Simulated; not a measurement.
# GeSe (model structure) sheet: optical absorption

Aim: how much light one layer of GeSe (model structure) absorbs, and at which energies. The structure is a model built here, which may or may not match a known phase.

Calculated with an electronic-structure code; DFT, PBE, plane-wave PAW, default files, scalar-relativistic, independent-particle optical response without local fields.

### 1. The starting structure

The cell holds 4 atoms: 2 Se and 2 Ge. Its edges and angles: a = 4.557 Å, b = 3.865 Å, c = 29.484 Å, α = 90.0°, β = 90.0°, γ = 90.0°. All S replaced by Se in a single layer of GeS. Vacuum lies along c. The height across the vacuum is the one that the program set for its solve, not the one typed.

### 2. Relaxation

The structure was built or cut out here, so it is relaxed before any spectrum is computed.

This step: DFT, PBE, plane-wave PAW, default files, scalar-relativistic, relaxation.

input.yaml

```yaml
crystal:
  lattice:
    - [4.55694, 0.0, 0.0]
    - [0.0, 3.86476, 0.0]
    - [0.0, 0.0, 18.6810398]
  atoms:
    - { symbol: Se, position: [0.13, 0.0, 0.44082604] }
    - { symbol: Se, position: [0.63, 0.5, 0.55917396] }
    - { symbol: Ge, position: [0.0, 0.0, 0.57606381] }
    - { symbol: Ge, position: [0.5, 0.5, 0.42393619] }
  periodic: [true, true, false]
kpoints:
  mp_grid: { grid: [6, 7, 1] }
scf:
  occupations: { method: fermi_dirac, width: 0.05 }
hamiltonian:
  xc: pbe
  pseudopotentials: { kind: paw }
output:
  forces: true
  stress: true
relax:
  f_tol: 0.02
  max_steps: 50
  cell: {}
```

Command:

```sh
$ dft run input.yaml --threads 4 --pin off --max-ram 8192MiB --backend cpu --events-out ev --progress --plain --runs-dir out
```

Numbers of over 12 decimals in the logs are rounded to 6 here.

Log:

```text
Warning: crystal.periodic: the lattice vector that does not repeat stood 0.000° off the slab's normal, 18.681 Å along it as the deck builds it. The run solves the slab on a vector along the normal, 29.484 Å long, with every atom where it was (on the deck's vector they left 15.84 Å outside them, and the widest stretch free of ions among them is 2.21 Å). A fractional position that the run reports is one of the run's ce [...]
crystal.periodic: the lattice vector that does not repeat stood 0.000° off the slab's normal, 18.681 Å along it as the deck builds it. The run solves the slab on a vector along the normal, 29.484 Å long, with every atom where it was (on the deck's vector they left 15.84 Å outside them, and the widest stretch free of ions among them is 2.21 Å). A fractional position that the run reports is one of the run's cell, which [...]
Engine: dft, x86_64-unknown-linux-gnu
Pseudopotentials: kind: paw
Pseudopotential: Se, paw, valence charge 16, recommended cutoff 420 eV (normal), Se.paw
Pseudopotential: Ge, paw, valence charge 14, recommended cutoff 420 eV (normal), Ge.paw
Functional definition: PBE
  parameter kappa = 0.804
  parameter beta = 0.066725
  exchange = pbe_x(kappa = kappa, mu = beta*pi^2/3)
  correlation = pbe_c(beta = beta)
Crystal: 4 atoms, lattice volume = 519.253 Å³
Basis set: ecut = 420 eV, 10157 PW (Γ), exchange–correlation on 64×54×400 points (8 copies of the dense FFT grid, shifted against one another)
Bands: 36, of which v1, the nominal top of the filled ones, is band 30 counted from 1 (29 counted from 0)
Symmetry: 4 space group operations
Space group: Pmn21 (ITA 31), of the structure as read, at distance tolerance 8.0e-5 Å
k-points: 16 of 42 (time reversal used)
Non-local potential: Se, projectors of the file, l = 0: 2, l = 1: 2, l = 2: 3, l = 3: 1
Non-local potential: Ge, projectors of the file, l = 0: 2, l = 1: 2, l = 2: 3, l = 3: 1
PAW form: soft (Blöchl's): semilocal exchange-correlation on the pseudo side does not see the compensation charge
PAW one-centre angular grid: Se, 590 points (default); XC on 64 Gauss nodes
PAW one-centre angular grid: Ge, 590 points (default); XC on 64 Gauss nodes
Initial density: superposition of atomic densities (neutral atoms: chi_scale 0, normalization atom), corrected by the library's trained network
Initial wavefunctions: pseudopotential atomic-orbital guess
Functional: x = pbe(κ = 0.804, μ = 0.219515), c = pbe(β = 0.066725)
SCF iter   1: F=—  HF=-19528.858698 eV  |F-HF|=—  |Δ(HF+E_count)|=         —  Δρ=8.92e-4  dr2=5.95e-3  ethr=1.77e-3  ⟨swp⟩=9.8  Hψ=2819  notcnv=0
preconditioner: auto → Resta (q_TF=auto, 1.904 Å⁻¹)  ε∞=1.7  [insulator: Δε(μ)=1.286 eV  Ē_g=8.759 eV  σ=0.050 eV  W_gap=1.00  n_scr=60 (ndim 8)  ℏωp=7.3 eV  f_vac=0.775  D(μ)=0.00/eV (n_scr^D=0)  ε∞_Penn≈1.7  vacuum switching on, ρ_ref=5.6e-3 e/Å³]
SCF iter   2: F=—  HF=-19528.856042 eV  |F-HF|=—  |Δ(HF+E_count)|=   2.66e-3  Δρ=4.01e-4  dr2=1.18e-3  ethr=9.91e-6  ⟨swp⟩=3.0  Hψ=1244  notcnv=0  defer=18
SCF iter   3: F=—  HF=-19528.856416 eV  |F-HF|=—  |Δ(HF+E_count)|=   3.74e-4  Δρ=1.86e-4  dr2=2.65e-4  ethr=1.96e-6  ⟨swp⟩=3.1  Hψ=1019  notcnv=0  defer=18
SCF iter   4: F=—  HF=-19528.856522 eV  |F-HF|=—  |Δ(HF+E_count)|=   1.06e-4  Δρ=5.48e-5  dr2=2.19e-5  ethr=4.42e-7  ⟨swp⟩=2.9  Hψ=1032  notcnv=0  defer=18
SCF iter   5: F=—  HF=-19528.856489 eV  |F-HF|=—  |Δ(HF+E_count)|=   3.28e-5  Δρ=1.65e-5  dr2=1.60e-6  ethr=3.65e-8  ⟨swp⟩=3.2  Hψ=1098  notcnv=0  defer=18
SCF iter   6: F=—  HF=-19528.856490 eV  |F-HF|=—  |Δ(HF+E_count)|=   1.49e-6  Δρ=5.63e-6  dr2=1.34e-7  ethr=2.66e-9  ⟨swp⟩=3.4  Hψ=1143  notcnv=0  defer=18
SCF iter   7: F=-19528.856491 eV  HF=-19528.856491 eV  |F-HF|=2.78e-8  |Δ(HF+E_count)|=   6.22e-7  Δρ=9.19e-7  dr2=3.38e-9  ethr=1.67e-10  ⟨swp⟩=6.0  Hψ=2121  notcnv=0
SCF 1 converged in 7 iterations: F = -19528.856491 eV  dr2 = 3.38e-9
  greatest PAW one-centre occupation: 1.000 electrons in one spin orbital (limit 2), on the Se atom at site 0 (counted from 0), in its partial waves of l = 2
relax step   1: F+E_penalty+E_count = -19528.85649107 eV  Δ(F+E_penalty+E_count) = +0.000e0 eV  max|allowed force component| = 2.768e-1 eV/Å  Δτ_max = 0.0000 Å  P = +0.281 N/m  Ω = 519.253 Å³  fix = [c, alpha, beta]  reactions: c +0.000 N/m  (7 SCF iters, dr2 threshold 1.00e-7 eV, accepted)
Crystal: 4 atoms, lattice volume = 520.551 Å³
Basis set: ecut = 420 eV, 10173 PW (Γ), exchange–correlation on 64×54×400 points (8 copies of the dense FFT grid, shifted against one another)
Initial density: handed on by an earlier stage of this run
Initial wavefunctions: those handed on with the density
iter 1 solved again at ethr=2.57e-5 eV; its pass at ethr=3.10e-3 eV (dr2=1.54e-2 eV) is discarded
SCF iter   1: F=—  HF=-19528.904230 eV  |F-HF|=—  |Δ(HF+E_count)|=         —  Δρ=2.04e-3  dr2=1.41e-2  ethr=2.57e-5  ⟨swp⟩=2.2  Hψ=2959  notcnv=0
preconditioner: auto → Resta (q_TF=auto, 1.903 Å⁻¹)  ε∞=1.7  [insulator: Δε(μ)=1.537 eV  Ē_g=8.827 eV  σ=0.050 eV  W_gap=1.00  n_scr=60 (ndim 8)  ℏωp=7.3 eV  f_vac=0.779  D(μ)=0.00/eV (n_scr^D=0)  ε∞_Penn≈1.7  vacuum switching on, ρ_ref=5.7e-3 e/Å³]
SCF iter   2: F=—  HF=-19528.903334 eV  |F-HF|=—  |Δ(HF+E_count)|=   8.96e-4  Δρ=1.07e-3  dr2=3.13e-3  ethr=2.34e-5  ⟨swp⟩=2.0  Hψ=757  notcnv=0
SCF iter   3: F=—  HF=-19528.903795 eV  |F-HF|=—  |Δ(HF+E_count)|=   4.61e-4  Δρ=2.87e-4  dr2=8.12e-4  ethr=5.22e-6  ⟨swp⟩=3.1  Hψ=836  notcnv=0
SCF iter   4: F=—  HF=-19528.903638 eV  |F-HF|=—  |Δ(HF+E_count)|=   1.58e-4  Δρ=5.59e-5  dr2=1.41e-5  ethr=1.35e-6  ⟨swp⟩=3.8  Hψ=1055  notcnv=0
SCF iter   5: F=—  HF=-19528.903568 eV  |F-HF|=—  |Δ(HF+E_count)|=   7.00e-5  Δρ=1.99e-5  dr2=1.97e-6  ethr=2.35e-8  ⟨swp⟩=3.6  Hψ=1210  notcnv=0
SCF iter   6: F=-19528.903568 eV  HF=-19528.903568 eV  |F-HF|=1.58e-7  |Δ(HF+E_count)|=   4.77e-7  Δρ=4.42e-6  dr2=6.54e-8  ethr=6.67e-10  ⟨swp⟩=6.3  Hψ=2238  notcnv=0
SCF 2 converged in 6 iterations: F = -19528.903568 eV  dr2 = 6.54e-8
relax step   2: F+E_penalty+E_count = -19528.90356829 eV  Δ(F+E_penalty+E_count) = -4.708e-2 eV  max|allowed force component| = 7.764e-2 eV/Å  Δτ_max = 0.1014 Å  P = +0.148 N/m  Ω = 520.551 Å³  energy of the carried Pulay correction = -2.706e-5 eV  fix = [c, alpha, beta]  reactions: c +0.000 N/m  (6 SCF iters, dr2 threshold 4.00e-7 eV, accepted)
Crystal: 4 atoms, lattice volume = 521.176 Å³
Basis set: ecut = 420 eV, 10181 PW (Γ), exchange–correlation on 64×54×400 points (8 copies of the dense FFT grid, shifted against one another)
iter 1 solved again at ethr=4.63e-5 eV; its pass at ethr=3.10e-3 eV (dr2=2.78e-2 eV) is discarded
[...]
SCF iter   5: F=—  HF=-19528.911773 eV  |F-HF|=—  |Δ(HF+E_count)|=   7.68e-5  Δρ=2.06e-5  dr2=2.25e-6  ethr=2.40e-8  ⟨swp⟩=3.2  Hψ=1106  notcnv=0
SCF iter   6: F=-19528.911773 eV  HF=-19528.911773 eV  |F-HF|=8.67e-8  |Δ(HF+E_count)|=   2.61e-8  Δρ=6.22e-6  dr2=1.64e-7  ethr=6.28e-10  ⟨swp⟩=6.8  Hψ=2345  notcnv=0
SCF 3 converged in 6 iterations: F = -19528.911773 eV  dr2 = 1.64e-7
  greatest PAW one-centre occupation: 1.000 electrons in one spin orbital (limit 2), on the Se atom at site 1 (counted from 0), in its partial waves of l = 2
relax step   3: F+E_penalty+E_count = -19528.91177283 eV  Δ(F+E_penalty+E_count) = -8.205e-3 eV  max|allowed force component| = 9.613e-2 eV/Å  Δτ_max = 0.1183 Å  P = -0.389 N/m  Ω = 521.176 Å³  energy of the carried Pulay correction = -4.006e-5 eV  fix = [c, alpha, beta]  reactions: c +0.000 N/m  (6 SCF iters, dr2 threshold 3.77e-7 eV, accepted)
[...]
relax step   4: F+E_penalty+E_count = -19528.92311091 eV  Δ(F+E_penalty+E_count) = -1.134e-2 eV  max|allowed force component| = 8.812e-2 eV/Å  Δτ_max = 0.0409 Å  P = +0.454 N/m  Ω = 503.896 Å³  energy of the carried Pulay correction = +3.255e-4 eV  fix = [c, alpha, beta]  reactions: c +0.000 N/m  (6 SCF iters, dr2 threshold 4.00e-7 eV, accepted)
[...]
relax step   5: F+E_penalty+E_count = -19528.92837177 eV  Δ(F+E_penalty+E_count) = -5.261e-3 eV  max|allowed force component| = 3.140e-2 eV/Å  Δτ_max = 0.0166 Å  P = +0.211 N/m  Ω = 506.742 Å³  energy of the carried Pulay correction = +2.644e-4 eV  fix = [c, alpha, beta]  reactions: c +0.000 N/m  (4 SCF iters, dr2 threshold 4.00e-7 eV, accepted)
[...]
relax step   6: F+E_penalty+E_count = -19528.93288458 eV  Δ(F+E_penalty+E_count) = -4.513e-3 eV  max|allowed force component| = 5.414e-2 eV/Å  Δτ_max = 0.0434 Å  P = -0.020 N/m  Ω = 500.717 Å³  energy of the carried Pulay correction = +3.941e-4 eV  fix = [c, alpha, beta]  reactions: c +0.000 N/m  (6 SCF iters, dr2 threshold 2.21e-7 eV, accepted)
[...]
relax step   7: F+E_penalty+E_count = -19528.93357075 eV  Δ(F+E_penalty+E_count) = -6.862e-4 eV  max|allowed force component| = 3.139e-2 eV/Å  Δτ_max = 0.0284 Å  P = +0.099 N/m  Ω = 498.195 Å³  energy of the carried Pulay correction = +4.488e-4 eV  fix = [c, alpha, beta]  reactions: c +0.000 N/m  (5 SCF iters, dr2 threshold 1.83e-7 eV, accepted)
[...]
relax step   8: F+E_penalty+E_count = -19528.93445546 eV  Δ(F+E_penalty+E_count) = -8.847e-4 eV  max|allowed force component| = 1.425e-3 eV/Å  Δτ_max = 0.0199 Å  P = -0.065 N/m  Ω = 502.795 Å³  energy of the carried Pulay correction = +3.492e-4 eV  fix = [c, alpha, beta]  reactions: c +0.000 N/m  (5 SCF iters, dr2 threshold 6.16e-8 eV, accepted)
[...]
relax step   9: F+E_penalty+E_count = -19528.93458345 eV  Δ(F+E_penalty+E_count) = -1.280e-4 eV  max|allowed force component| = 5.042e-3 eV/Å  Δτ_max = 0.0028 Å  P = +0.003 N/m  Ω = 501.378 Å³  energy of the carried Pulay correction = +3.798e-4 eV  fix = [c, alpha, beta]  reactions: c +0.000 N/m  (5 SCF iters, dr2 threshold 1.17e-8 eV, accepted)
Basis set: ecut = 420 eV, 9805 PW (Γ), exchange–correlation on 60×54×400 points (8 copies of the dense FFT grid, shifted against one another)
Initial wavefunctions: pseudopotential atomic-orbital guess (no wavefunctions were taken with the density)
iter 1 solved again at ethr=2.30e-7 eV; its pass at ethr=3.10e-3 eV (dr2=1.38e-4 eV) is discarded
SCF iter   1: F=—  HF=-19528.919404 eV  |F-HF|=—  |Δ(HF+E_count)|=         —  Δρ=2.73e-4  dr2=8.96e-6  ethr=2.30e-7  ⟨swp⟩=5.7  Hψ=4641  notcnv=0
preconditioner: auto → Resta (q_TF=auto, 1.915 Å⁻¹)  ε∞=1.7  [insulator: Δε(μ)=1.363 eV  Ē_g=8.841 eV  σ=0.050 eV  W_gap=1.00  n_scr=60 (ndim 8)  ℏωp=7.4 eV  f_vac=0.778  D(μ)=0.00/eV (n_scr^D=0)  ε∞_Penn≈1.7  vacuum switching on, ρ_ref=5.7e-3 e/Å³]
SCF iter   2: F=—  HF=-19528.929042 eV  |F-HF|=—  |Δ(HF+E_count)|=   9.64e-3  Δρ=1.37e-4  dr2=2.27e-6  ethr=1.49e-8  ⟨swp⟩=3.9  Hψ=1163  notcnv=0
SCF iter   3: F=—  HF=-19528.933874 eV  |F-HF|=—  |Δ(HF+E_count)|=   4.83e-3  Δρ=2.26e-5  dr2=3.07e-7  ethr=3.79e-9  ⟨swp⟩=3.2  Hψ=851  notcnv=0
SCF iter   4: F=—  HF=-19528.934171 eV  |F-HF|=—  |Δ(HF+E_count)|=   2.97e-4  Δρ=3.07e-6  dr2=1.20e-8  ethr=5.11e-10  ⟨swp⟩=3.7  Hψ=1031  notcnv=0
SCF iter   5: F=—  HF=-19528.934186 eV  |F-HF|=—  |Δ(HF+E_count)|=   1.46e-5  Δρ=4.62e-7  dr2=1.12e-9  ethr=2.01e-11  ⟨swp⟩=3.3  Hψ=1137  notcnv=0
SCF iter   6: F=—  HF=-19528.934186 eV  |F-HF|=—  |Δ(HF+E_count)|=   2.17e-8  Δρ=1.95e-7  dr2=2.08e-10  ethr=1.87e-12  ⟨swp⟩=3.0  Hψ=1015  notcnv=0
SCF iter   7: F=-19528.934186 eV  HF=-19528.934186 eV  |F-HF|=1.80e-8  |Δ(HF+E_count)|=   6.40e-8  Δρ=6.58e-8  dr2=1.39e-11  ethr=1.00e-12  ⟨swp⟩=7.6  Hψ=3386  notcnv=0
SCF 10 converged in 7 iterations: F = -19528.934186 eV  dr2 = 1.39e-11
relax step  10: F+E_penalty+E_count = -19528.93418619 eV  Δ(F+E_penalty+E_count) = +3.973e-4 eV  max|allowed force component| = 4.991e-3 eV/Å  Δτ_max = 0.0000 Å  P = +0.003 N/m  Ω = 501.378 Å³  fix = [c, alpha, beta]  reactions: c +0.000 N/m  stress off target by 7.72e-3 N/m on what of the cell is left free  SCF on the basis re-selected at this cell (its energy is not comparable with the rows above)  (7 SCF iters)
basis re-selected at this cell: Δ(F+E_penalty+E_count) = +3.973e-4 eV, ΔP = +0.001 N/m vs the last step (what re-selecting the basis moved, of the pressure what is left beyond the Pulay correction that the steps carried, after the strain that the cell walked since its last selection, with what the two solves' SCF thresholds leave and, on support functions, any second-order correction that the steps lacked; it is no measure of the basis error at this ecutwfc). The dense FFT grid was sized anew with the basis: this SCF ran on 30×27×200 points, the steps before it on 32×27×200, so part of this shift can come from that change (see relax.cell in the input reference). [rest of the remark cut]
SCF converged after 7 iterations
Free energy (F): -19528.934186 eV
Harris-Foulkes:  -19528.934186 eV  (|F-HF|=1.80e-8)
Internal energy: -19528.934186 eV  (E = F + TS)
E sigma→0 (E₀):  -19528.934186 eV
Entropy (-TS):   -0.000000 eV (-0.000 meV/atom)
Fermi energy:    -4.040397 eV
--- Per-component energies (eV) ---
  E_band       = -1825.957363
  E_kinetic    = 453.645003
  E_local      = -121243.881049  (includes V_loc(G=0)·N_el)
  E_nonlocal   = -363.465052
  E_hartree    = 59909.706749
  E_xc         = -357.891969
  E_vxc        = -322.710313  (∫ρ·V_xc dr)
  E_paw        = -7851.980569  (= ΣΔE_a)
  E_vpaw       = -168.958642  (= ΣTr[D̂ρ^β])
  E_aug_tail   = -0.000605  (compensation charges beyond the density's cutoff)
  E_ewald      = 49924.933308
  E_smearing   = -0.000000  (= −TS)
  E_closure    = 0.000000  (closes the sum)
  Σ components = -19528.934186   (vs F -19528.934186, Δ=0.00e0)
--- Forces (eV/Å), atoms counted from 1 ---
  atom   1  Se    -0.00078825     0.00000000     0.00204232
  atom   2  Se    -0.00078825     0.00000000    -0.00204232
  atom   3  Ge     0.00078830     0.00000000    -0.00499128
  atom   4  Ge     0.00078830     0.00000000     0.00499128
  max |Σ_I F_I| component: 9.19e-8 eV/Å
--- 2D stress c σ (N/m, compression-positive) ---
        0.007715       0.000000       0.000000
        0.000000      -0.001571       0.000000
        0.000000       0.000000       0.000000
  P = ½ c Tr σ = 0.0031 N/m
--- Relaxed structure (9 steps of the walk, 9 accepted, 1 SCFs on fresh bases) ---
  F+E_penalty+E_count = -19528.93418619 eV   max|allowed force component| = 4.991e-3 eV/Å   (the final SCF, on the basis selected at the relaxed cell)
  cell:  # Å, volume = 501.3777 Å³
    - [4.279998, 0.0, 0.0]
    - [0.0, 3.973177, 0.0]
    - [0.0, 0.0, 29.483804]
  atoms:
    - { symbol: Se, position: [0.108435, 0, 0.272683] }
    - { symbol: Se, position: [0.608435, 0.5, 0.360921] }
    - { symbol: Ge, position: [0.021565, 0, 0.357899] }
    - { symbol: Ge, position: [0.521565, 0.5, 0.275704] }
```

Wall time 48 s (4 threads of Intel Xeon Platinum 8488C (Sapphire Rapids), shared host); peak memory 1 GiB.

With the open boundary the program solves in a cell lengthened to 29.5 Å along the normal; volumes below are of that cell.

The steps of the relaxation:

| step | energy less that of the first step (eV) | largest force component (eV/Å) | volume (Å³) |
| --- | --- | --- | --- |
| 1 | 0.0000 | 0.2768 | 519.25 |
| 2 | -0.0471 | 0.0776 | 520.55 |
| 3 | -0.0553 | 0.0961 | 521.18 |
| 4 | -0.0666 | 0.0881 | 503.90 |
| 5 | -0.0719 | 0.0314 | 506.74 |
| 6 | -0.0764 | 0.0541 | 500.72 |
| 7 | -0.0771 | 0.0314 | 498.19 |
| 8 | -0.0780 | 0.0014 | 502.80 |
| 9 | -0.0781 | 0.0050 | 501.38 |
| 10* | -0.0777 | 0.0050 | 501.38 |

Relaxation steps marked * repeat the geometry before them on a plane-wave basis chosen anew for their cell, so energy and pressure can jump there.

The run keeps the 4 symmetry operations that it works with, so distortions that break them were not tested.

| cell as run | before | after | change |
| --- | --- | --- | --- |
| a (Å) | 4.557 | 4.280 | -6.1 % |
| b (Å) | 3.865 | 3.973 | +2.8 % |

The atoms that moved most (Å, along periodic axes as changes of fractional coordinates times the final cell, across vacuum about the mean position):

| atom | dx | dy | dz | length |
| --- | --- | --- | --- | --- |
| Ge4 | 0.092 | 0.000 | 0.209 | 0.229 |
| Ge3 | 0.092 | 0.000 | -0.209 | 0.229 |
| Se1 | -0.092 | 0.000 | -0.195 | 0.216 |
| Se2 | -0.092 | 0.000 | 0.195 | 0.216 |

The relaxed structure:

```xyz
4
Lattice="4.2800 0.0000 0.0000 0.0000 3.9732 0.0000 0.0000 0.0000 29.4838" Properties=species:S:1:pos:R:3
Se    0.4641    0.0000    8.0397
Se    2.6041    1.9866   10.6413
Ge    0.0923    0.0000   10.5522
Ge    2.2323    1.9866    8.1288
```

The relaxation ends with a largest force component of 0.0050 eV/Å.

(Continued in part 2 of 2.)

[Logs are printed without paths, hosts, clocks, repeated set-up lines and the standing remarks that a program may print on its own settings, such as how far it seeks lower states.]

[Hosts, paths, dates, database ids (printed as entryN), source tags and the programs' standing remarks are cut or masked in the printed files.]
